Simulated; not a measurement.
# Ga2FeSe4: parallel and opposed starts

A self-consistent run ends on one state, which hangs on the start. Several orders of Ga2FeSe4 are therefore started and their energies compared.

Method: PBEsol with U = 3.6 eV on Fe d; plane-wave spin-polarised DFT, collinear, default PAW files, self-consistent single point.

Report form: the programs' logs are mostly left out.

## 1. The starting structure

It takes space group P-42m (No. 111, tetragonal). Conventional cell: a = 5.517 Å, b = 5.517 Å, c = 5.745 Å, α = 90.00°, β = 90.00°, γ = 90.00°. Nearest to Ga lie 4 Se at 2.47 Å. Fe has 4 Se at 2.44 Å nearest. Nearest to Se lie 1 Fe at 2.44 Å and 2 Ga at 2.47 Å. Farther neighbours and most contacts between anions are not listed.

## 2. Start 1: ferro +

A self-consistent run from these starting moments shows which magnetic state they lead to.

All moments start parallel, the simplest order.

Input file input.yaml:

```yaml
crystal:
  lattice:
    - [5.516532, 0.0, 0.0]
    - [0.0, 5.516532, 0.0]
    - [0.0, 0.0, 5.744866]
  atoms:
    - { symbol: Ga, position: [0.0, 0.5, 0.5] }
    - { symbol: Ga, position: [0.5, 0.0, 0.5] }
    - { symbol: Fe, position: [0.0, 0.0, 0.0], spin: 4.0 }
    - { symbol: Se, position: [0.741215, 0.741215, 0.237433] }
    - { symbol: Se, position: [0.258785, 0.258785, 0.237433] }
    - { symbol: Se, position: [0.258785, 0.741215, 0.762567] }
    - { symbol: Se, position: [0.741215, 0.258785, 0.762567] }
magnetization:
  spin_polarized: true
kpoints:
  mp_grid: { grid: [6, 6, 6] }
hamiltonian:
  xc: pbesol
  hubbard:
    sites: [{ species: Fe, l: d, u_eff: 3.6 }]
    projectors: ortho-atomic
scf:
  occupations: { method: fermi_dirac, width: 0.02 }
checkpoint:
  write: ground.run
  compress: false
  write_wavefunctions: false
  write_every: 100000
output:
  write_density: true
  write_potential: true
  elf: true
  volumetric_format: npy
```

Launch:

```sh
> dft run input.yaml --threads 4 --pin off --max-ram 8192MiB --backend cpu --events-out ev --progress --plain --runs-dir out
```

Elapsed: 1.9 min, on 4 threads of Arm Neoverse V1, shared host; peak memory 2.6 GiB.

Site moment by atom:

| atom | site moment (μB) |
| --- | --- |
| Ga1 | 0.01 |
| Ga2 | 0.01 |
| Fe3 | 3.37 |
| Se4 | 0.04 |
| Se5 | 0.04 |
| Se6 | 0.04 |
| Se7 | 0.04 |

The run ends ferromagnetic, with moments up to 3.37 μB.

Spin density in the ac plane at fractional y = 0.000, with atoms of Ga and Fe within 0.2 Å of it.

Ten even steps from '_' (0.0 e/Å³) to '@' (6.8 e/Å³), each cell a mean:
```
**..________________________==
..____________________________
______________________________
______________________________
______________________________
______________________________
______________________________
______________________________
______________________________
______________________________
______________________________
______________________________
______________________________
--..________________________::
@@::________________________++
```
Columns run along a (5.5 Å), rows up along c (5.7 Å). Atoms in or near the plane, at fractional coordinates: Ga at (0.50, 0.50), Fe at (0.00, 0.00).

Valence density in the ac plane at fractional y = 0.000, with atoms of Ga and Fe within 0.2 Å of it. It is the smooth field of the valence electrons, not physical close to the nuclei.

Ten steps, logarithmic in the rise over the least value, from '_' (0 e/Å³) to '@' (33 e/Å³), each cell a mean:
```
%%**::..________________..==##
==--..__________________..::==
....________________________..
______________________________
____________........__________
__________..::----....________
__________::++%%##--..________
__________::**@@%%==..________
__________..--**++::..________
__________....::....__________
______________________________
______________________________
::....____________________..::
##++::__________________..--**
@@##--..________________..++%%
```
Columns run along a (5.5 Å), rows up along c (5.7 Å). Atoms in or near the plane, at fractional coordinates: Ga at (0.50, 0.50), Fe at (0.00, 0.00).

ELF in the ac plane at fractional y = 0.000, with atoms of Ga and Fe within 0.2 Å of it. It is the smooth field of the valence electrons, not physical close to the nuclei.

Ten even steps from '_' (0.01) to '@' (0.85), each cell a mean:
```
%%**--::..__________..::::==##
==::::----::______..::--::::--
....--++++--..__..::==++==::..
..::++**++==::::::--++****==::
..::==++++==--::::--++++++--..
__..::--==--::..::::--==--..__
______::--::..____::::::..____
______..::::__..__..::::..____
____..::----::....::----::..__
__..--==++==--::::--==++==::..
..::++**++==--::::==++**++==..
..::==**++==::....--==++++--..
::..::====::..____..--==--::..
**==::::::..________..::::--++
@@##==::..__________..::::++%%
```
Columns run along a (5.5 Å), rows up along c (5.7 Å). Atoms in or near the plane, at fractional coordinates: Ga at (0.50, 0.50), Fe at (0.00, 0.00).

## 3. Order 2, typed as antiferro q=(1/2,1/2,1/2) +−

Wavevectors q are in fractions of the reciprocal vectors of the first cell as typed.

Opposed moments come next; the k mesh has the same density, so that energies compare.

To compare like with like, the orbital state of the lowest run so far is carried over.

The cell is doubled to 14 atoms to hold this order.

Input file input.yaml:

```yaml
crystal:
  lattice:
    - [11.033064, 0.0, 0.0]
    - [5.516532, 5.516532, 0.0]
    - [5.516532, 0.0, 5.744866]
  atoms:
    - { symbol: Ga, position: [0.5, 0.5, 0.5] }
    - { symbol: Ga, position: [0.0, 0.5, 0.5] }
    - { symbol: Ga, position: [0.0, 0.0, 0.5] }
    - { symbol: Ga, position: [0.5, 0.0, 0.5] }
    - { symbol: Fe, position: [0.0, 0.0, 0.0], spin: 4.0 }
    - { symbol: Fe, position: [0.5, 0.0, 0.0], spin: -4.0 }
    - { symbol: Se, position: [0.8812835, 0.741215, 0.237433] }
    - { symbol: Se, position: [0.3812835, 0.741215, 0.237433] }
    - { symbol: Se, position: [0.8812835, 0.258785, 0.237433] }
    - { symbol: Se, position: [0.3812835, 0.258785, 0.237433] }
    - { symbol: Se, position: [0.3775015, 0.741215, 0.762567] }
    - { symbol: Se, position: [0.8775015, 0.741215, 0.762567] }
    - { symbol: Se, position: [0.8599315, 0.258785, 0.762567] }
    - { symbol: Se, position: [0.3599315, 0.258785, 0.762567] }
magnetization:
  spin_polarized: true
kpoints:
  mp_grid: { grid: [3, 6, 6] }
hamiltonian:
  xc: pbesol
  hubbard:
    occupation_matrices:
      a2_more:
        matrix:
          - [0.9968, 0.0, 0.0, 0.0, 0.0]
          - [0.0, 0.9921, 0.0, 0.0, 0.0]
          - [0.0, 0.0, 0.9921, 0.0, 0.0]
          - [0.0, 0.0, 0.0, 0.9871, 0.0]
          - [0.0, 0.0, 0.0, 0.0, 0.9888]
      a2_less:
        matrix:
          - [0.0687, 0.0, 0.0, 0.0, 0.0]
          - [0.0, 0.1705, 0.0, 0.0, 0.0]
          - [0.0, 0.0, 0.1705, 0.0, 0.0]
          - [0.0, 0.0, 0.0, 0.9596, 0.0]
          - [0.0, 0.0, 0.0, 0.0, 0.1049]
    sites:
      - { site: 4, l: d, u_eff: 3.6, starting_ns: [{ spin: up, occupation_matrix: a2_more }, { spin: down, occupation_matrix: a2_less }] }
      - { site: 5, l: d, u_eff: 3.6, starting_ns: [{ spin: up, occupation_matrix: a2_less }, { spin: down, occupation_matrix: a2_more }] }
    projectors: ortho-atomic
scf:
  occupations: { method: fermi_dirac, width: 0.02 }
  lower_state_search: "off"
checkpoint:
  write: ground.run
  compress: false
  write_wavefunctions: false
  write_every: 100000
```

It took 81 s on 4 threads; peak memory 2.3 GiB; 5.4 min of CPU time.

Site moment by atom:

| atom | site moment (μB) |
| --- | --- |
| Ga1 | 0.00 |
| Ga2 | 0.00 |
| Ga3 | 0.00 |
| Ga4 | 0.00 |
| Fe5 | 3.36 |
| Fe6 | -3.36 |
| Se7 | 0.03 |
| Se8 | -0.03 |
| Se9 | 0.03 |
| Se10 | -0.03 |
| Se11 | 0.03 |
| Se12 | -0.03 |
| Se13 | 0.03 |
| Se14 | -0.03 |

The run ends antiferromagnetic, with moments up to 3.36 μB, 1.04 meV an atom below the first run in free energy.

## 4. Order 3, typed as antiferro q=(0,0,1/2) +−

The density is converged from the given moments; the state reached depends on that start.

The shells start from the occupation matrices of the lowest run so far, in the hope that the orders share one orbital state.

The cell is doubled to 14 atoms to hold this order.

This run holds the same structure in another cell (a 11.033 → 5.517 Å, b 7.802 → 5.517 Å, c 7.965 → 11.490 Å, α 60.7 → 90.0°, β 46.2 → 90.0°, γ 45.0 → 90.0°).

Input file input.yaml:

```yaml
crystal:
  lattice:
    - [5.516532, 0.0, 0.0]
    - [0.0, 5.516532, 0.0]
    - [0.0, 0.0, 11.489732]
  atoms:
    - { symbol: Ga, position: [0.0, 0.5, 0.25] }
    - { symbol: Ga, position: [0.0, 0.5, 0.75] }
    - { symbol: Ga, position: [0.5, 0.0, 0.25] }
    - { symbol: Ga, position: [0.5, 0.0, 0.75] }
    - { symbol: Fe, position: [0.0, 0.0, 0.0], spin: 4.0 }
    - { symbol: Fe, position: [0.0, 0.0, 0.5], spin: -4.0 }
    - { symbol: Se, position: [0.741215, 0.741215, 0.1187165] }
    - { symbol: Se, position: [0.741215, 0.741215, 0.6187165] }
    - { symbol: Se, position: [0.258785, 0.258785, 0.1187165] }
    - { symbol: Se, position: [0.258785, 0.258785, 0.6187165] }
    - { symbol: Se, position: [0.258785, 0.741215, 0.3812835] }
    - { symbol: Se, position: [0.258785, 0.741215, 0.8812835] }
    - { symbol: Se, position: [0.741215, 0.258785, 0.3812835] }
    - { symbol: Se, position: [0.741215, 0.258785, 0.8812835] }
magnetization:
  spin_polarized: true
kpoints:
  mp_grid: { grid: [6, 6, 3] }
hamiltonian:
  xc: pbesol
  hubbard:
    occupation_matrices:
      a2_more:
        matrix:
          - [0.9966, 0.0, 0.0, 0.0, 0.0]
          - [0.0, 0.9919, 0.0, 0.0, 0.0]
          - [0.0, 0.0, 0.9919, 0.0, 0.0]
          - [0.0, 0.0, 0.0, 0.9871, 0.0]
          - [0.0, 0.0, 0.0, 0.0, 0.9886]
      a2_less:
        matrix:
          - [0.0711, 0.0, 0.0, 0.0, 0.0]
          - [0.0, 0.1711, 0.0, 0.0, 0.0]
          - [0.0, 0.0, 0.1711, 0.0, 0.0]
          - [0.0, 0.0, 0.0, 0.9593, 0.0]
          - [0.0, 0.0, 0.0, 0.0, 0.105]
    sites:
      - { site: 4, l: d, u_eff: 3.6, starting_ns: [{ spin: up, occupation_matrix: a2_more }, { spin: down, occupation_matrix: a2_less }] }
      - { site: 5, l: d, u_eff: 3.6, starting_ns: [{ spin: up, occupation_matrix: a2_less }, { spin: down, occupation_matrix: a2_more }] }
    projectors: ortho-atomic
scf:
  occupations: { method: fermi_dirac, width: 0.02 }
  lower_state_search: "off"
checkpoint:
  write: ground.run
  compress: false
  write_wavefunctions: false
  write_every: 100000
```

Run time: 43 s. Hardware: 4 threads; peak memory 2.1 GiB; 2.7 min of CPU time.

Site moment by atom:

| atom | site moment (μB) |
| --- | --- |
| Ga1 | 0.00 |
| Ga2 | 0.00 |
| Ga3 | 0.00 |
| Ga4 | 0.00 |
| Fe5 | 3.35 |
| Fe6 | -3.35 |
| Se7 | 0.02 |
| Se8 | -0.02 |
| Se9 | 0.02 |
| Se10 | -0.02 |
| Se11 | -0.02 |
| Se12 | 0.02 |
| Se13 | -0.02 |
| Se14 | 0.02 |

The run ends antiferromagnetic, with moments up to 3.35 μB, 2.02 meV an atom below the first run in free energy.

## 5. Start 4: antiferro q=(1/2,1/2,0) +−

The shells start from the occupation matrices of the lowest run so far, in the hope that the orders share one orbital state.

The cell is doubled to 14 atoms to hold this order.

This run holds the same structure in another cell (a 5.517 → 11.033 Å, b 5.517 → 7.802 Å, c 11.490 → 5.745 Å, γ 90.0 → 45.0°).

Input file input.yaml:

```yaml
crystal:
  lattice:
    - [11.033064, 0.0, 0.0]
    - [5.516532, 5.516532, 0.0]
    - [0.0, 0.0, 5.744866]
  atoms:
    - { symbol: Ga, position: [0.75, 0.5, 0.5] }
    - { symbol: Ga, position: [0.25, 0.5, 0.5] }
    - { symbol: Ga, position: [0.25, 0.0, 0.5] }
    - { symbol: Ga, position: [0.75, 0.0, 0.5] }
    - { symbol: Fe, position: [0.0, 0.0, 0.0], spin: 4.0 }
    - { symbol: Fe, position: [0.5, 0.0, 0.0], spin: -4.0 }
    - { symbol: Se, position: [0.0, 0.741215, 0.237433] }
    - { symbol: Se, position: [0.5, 0.741215, 0.237433] }
    - { symbol: Se, position: [0.0, 0.258785, 0.237433] }
    - { symbol: Se, position: [0.5, 0.258785, 0.237433] }
    - { symbol: Se, position: [0.758785, 0.741215, 0.762567] }
    - { symbol: Se, position: [0.258785, 0.741215, 0.762567] }
    - { symbol: Se, position: [0.241215, 0.258785, 0.762567] }
    - { symbol: Se, position: [0.741215, 0.258785, 0.762567] }
magnetization:
  spin_polarized: true
kpoints:
  mp_grid: { grid: [3, 6, 6] }
hamiltonian:
  xc: pbesol
  hubbard:
    occupation_matrices:
      a2_more:
        matrix:
          - [0.9966, 0.0, 0.0, 0.0, 0.0]
          - [0.0, 0.9918, 0.0, 0.0, 0.0]
          - [0.0, 0.0, 0.9918, 0.0, 0.0]
          - [0.0, 0.0, 0.0, 0.9867, 0.0]
          - [0.0, 0.0, 0.0, 0.0, 0.9881]
      a2_less:
        matrix:
          - [0.0713, 0.0, 0.0, 0.0, 0.0]
          - [0.0, 0.1719, 0.0, 0.0, 0.0]
          - [0.0, 0.0, 0.1719, 0.0, 0.0]
          - [0.0, 0.0, 0.0, 0.96, 0.0]
          - [0.0, 0.0, 0.0, 0.0, 0.1081]
    sites:
      - { site: 4, l: d, u_eff: 3.6, starting_ns: [{ spin: up, occupation_matrix: a2_more }, { spin: down, occupation_matrix: a2_less }] }
      - { site: 5, l: d, u_eff: 3.6, starting_ns: [{ spin: up, occupation_matrix: a2_less }, { spin: down, occupation_matrix: a2_more }] }
    projectors: ortho-atomic
scf:
  occupations: { method: fermi_dirac, width: 0.02 }
  lower_state_search: "off"
checkpoint:
  write: ground.run
  compress: false
  write_wavefunctions: false
  write_every: 100000
```

It took 99 s on 4 threads; peak memory 2.5 GiB.

The run ends antiferromagnetic, with moments up to 3.35 μB, 1.73 meV an atom below the first run in free energy.

## 6. Start 5: antiferro q=(0,1/2,1/2) +−

To compare like with like, the orbital state of the lowest run so far is carried over.

This order needs a doubled cell of 14 atoms.

This run holds the same structure in another cell (a 11.033 → 5.517 Å, b 7.802 → 11.033 Å, c 5.745 → 7.965 Å, α 90.0 → 46.2°, γ 45.0 → 90.0°).

input.yaml, the sections that differ from step 5:

```yaml
crystal:
  lattice:
    - [5.516532, 0.0, 0.0]
    - [0.0, 11.033064, 0.0]
    - [0.0, 5.516532, 5.744866]
  atoms:
    - { symbol: Ga, position: [0.0, 0.0, 0.5] }
    - { symbol: Ga, position: [0.0, 0.5, 0.5] }
    - { symbol: Ga, position: [0.5, 0.75, 0.5] }
    - { symbol: Ga, position: [0.5, 0.25, 0.5] }
    - { symbol: Fe, position: [0.0, 0.0, 0.0], spin: 4.0 }
    - { symbol: Fe, position: [0.0, 0.5, 0.0], spin: -4.0 }
    - { symbol: Se, position: [0.741215, 0.251891, 0.237433] }
    - { symbol: Se, position: [0.741215, 0.751891, 0.237433] }
    - { symbol: Se, position: [0.258785, 0.010676, 0.237433] }
    - { symbol: Se, position: [0.258785, 0.510676, 0.237433] }
    - { symbol: Se, position: [0.258785, 0.989324, 0.762567] }
    - { symbol: Se, position: [0.258785, 0.489324, 0.762567] }
    - { symbol: Se, position: [0.741215, 0.748109, 0.762567] }
    - { symbol: Se, position: [0.741215, 0.248109, 0.762567] }
kpoints:
  mp_grid: { grid: [6, 3, 6] }
# magnetization, hamiltonian, scf, checkpoint: as in step 5
```

Elapsed: 2.7 min, on 4 threads; peak memory 2.9 GiB.

The run ends antiferromagnetic, with moments up to 3.35 μB, 2.40 meV an atom below the first run in free energy.

## 7. Start 6: antiferro q=(0,0,1/2) +−

The same order again, its shells started from the orbital state of the lowest run.

Input file input.yaml:

```yaml
crystal:
  lattice:
    - [5.516532, 0.0, 0.0]
    - [0.0, 5.516532, 0.0]
    - [0.0, 0.0, 11.489732]
  atoms:
    - { symbol: Ga, position: [0.0, 0.5, 0.25] }
    - { symbol: Ga, position: [0.0, 0.5, 0.75] }
    - { symbol: Ga, position: [0.5, 0.0, 0.25] }
    - { symbol: Ga, position: [0.5, 0.0, 0.75] }
    - { symbol: Fe, position: [0.0, 0.0, 0.0], spin: 4.0 }
    - { symbol: Fe, position: [0.0, 0.0, 0.5], spin: -4.0 }
    - { symbol: Se, position: [0.741215, 0.741215, 0.1187165] }
    - { symbol: Se, position: [0.741215, 0.741215, 0.6187165] }
    - { symbol: Se, position: [0.258785, 0.258785, 0.1187165] }
    - { symbol: Se, position: [0.258785, 0.258785, 0.6187165] }
    - { symbol: Se, position: [0.258785, 0.741215, 0.3812835] }
    - { symbol: Se, position: [0.258785, 0.741215, 0.8812835] }
    - { symbol: Se, position: [0.741215, 0.258785, 0.3812835] }
    - { symbol: Se, position: [0.741215, 0.258785, 0.8812835] }
magnetization:
  spin_polarized: true
kpoints:
  mp_grid: { grid: [6, 6, 3] }
hamiltonian:
  xc: pbesol
  hubbard:
    occupation_matrices:
      a2_more:
        matrix:
          - [0.9965, 0.0, 0.0, 0.0, 0.0]
          - [0.0, 0.9917, 0.0, 0.0, 0.0]
          - [0.0, 0.0, 0.9917, 0.0, 0.0]
          - [0.0, 0.0, 0.0, 0.9868, 0.0]
          - [0.0, 0.0, 0.0, 0.0, 0.9883]
      a2_less:
        matrix:
          - [0.0712, 0.0, 0.0, -0.0065, 0.0]
          - [0.0, 0.1732, 0.0, 0.0, 0.0]
          - [0.0, 0.0, 0.1766, 0.0, 0.0]
          - [-0.0065, 0.0, 0.0, 0.9592, 0.0]
          - [0.0, 0.0, 0.0, 0.0, 0.106]
    sites:
      - { site: 4, l: d, u_eff: 3.6, starting_ns: [{ spin: up, occupation_matrix: a2_more }, { spin: down, occupation_matrix: a2_less }] }
      - { site: 5, l: d, u_eff: 3.6, starting_ns: [{ spin: up, occupation_matrix: a2_less }, { spin: down, occupation_matrix: a2_more }] }
    projectors: ortho-atomic
scf:
  occupations: { method: fermi_dirac, width: 0.02 }
  lower_state_search: "off"
checkpoint:
  write: ground.run
  compress: false
  write_wavefunctions: false
  write_every: 100000
```

The job ended after 77 s (4 threads; peak memory 2.6 GiB).

The run ends antiferromagnetic, with moments up to 3.35 μB, 2.02 meV an atom below the first run in free energy.

It ends on the same state as the earlier run of this order.

## 8. Run 7 (antiferro q=(1/2,1/2,0) +−)

The same order again, its shells started from the orbital state of the lowest run.

input.yaml, the sections that differ from step 7:

```yaml
crystal:
  lattice:
    - [11.033064, 0.0, 0.0]
    - [5.516532, 5.516532, 0.0]
    - [0.0, 0.0, 5.744866]
  atoms:
    - { symbol: Ga, position: [0.75, 0.5, 0.5] }
    - { symbol: Ga, position: [0.25, 0.5, 0.5] }
    - { symbol: Ga, position: [0.25, 0.0, 0.5] }
    - { symbol: Ga, position: [0.75, 0.0, 0.5] }
    - { symbol: Fe, position: [0.0, 0.0, 0.0], spin: 4.0 }
    - { symbol: Fe, position: [0.5, 0.0, 0.0], spin: -4.0 }
    - { symbol: Se, position: [0.0, 0.741215, 0.237433] }
    - { symbol: Se, position: [0.5, 0.741215, 0.237433] }
    - { symbol: Se, position: [0.0, 0.258785, 0.237433] }
    - { symbol: Se, position: [0.5, 0.258785, 0.237433] }
    - { symbol: Se, position: [0.758785, 0.741215, 0.762567] }
    - { symbol: Se, position: [0.258785, 0.741215, 0.762567] }
    - { symbol: Se, position: [0.241215, 0.258785, 0.762567] }
    - { symbol: Se, position: [0.741215, 0.258785, 0.762567] }
kpoints:
  mp_grid: { grid: [3, 6, 6] }
# magnetization, hamiltonian, scf, checkpoint: as in step 7
```

It took 2.9 min on 4 threads; peak memory 2.9 GiB; 12 min of CPU time.

The run ends antiferromagnetic, with moments up to 3.35 μB, 1.73 meV an atom below the first run in free energy.

It ends on the same state as the earlier run of this order.

[end of part 1 of 2]

[Logs and program files are shortened in this print: banners, set-up blocks, solver, clock and traceback lines can be left out without a mark of their own.]

[Logs are printed without paths, hosts, clocks, repeated set-up lines and the standing remarks that a program may print on its own settings, such as how far it seeks lower states.]

[Hosts, paths, dates, database ids (printed as entryN), source tags and the programs' standing remarks are cut or masked in the printed files.]

[Where a cell is said to come from a database of computed structures, the database is the Materials Project.]
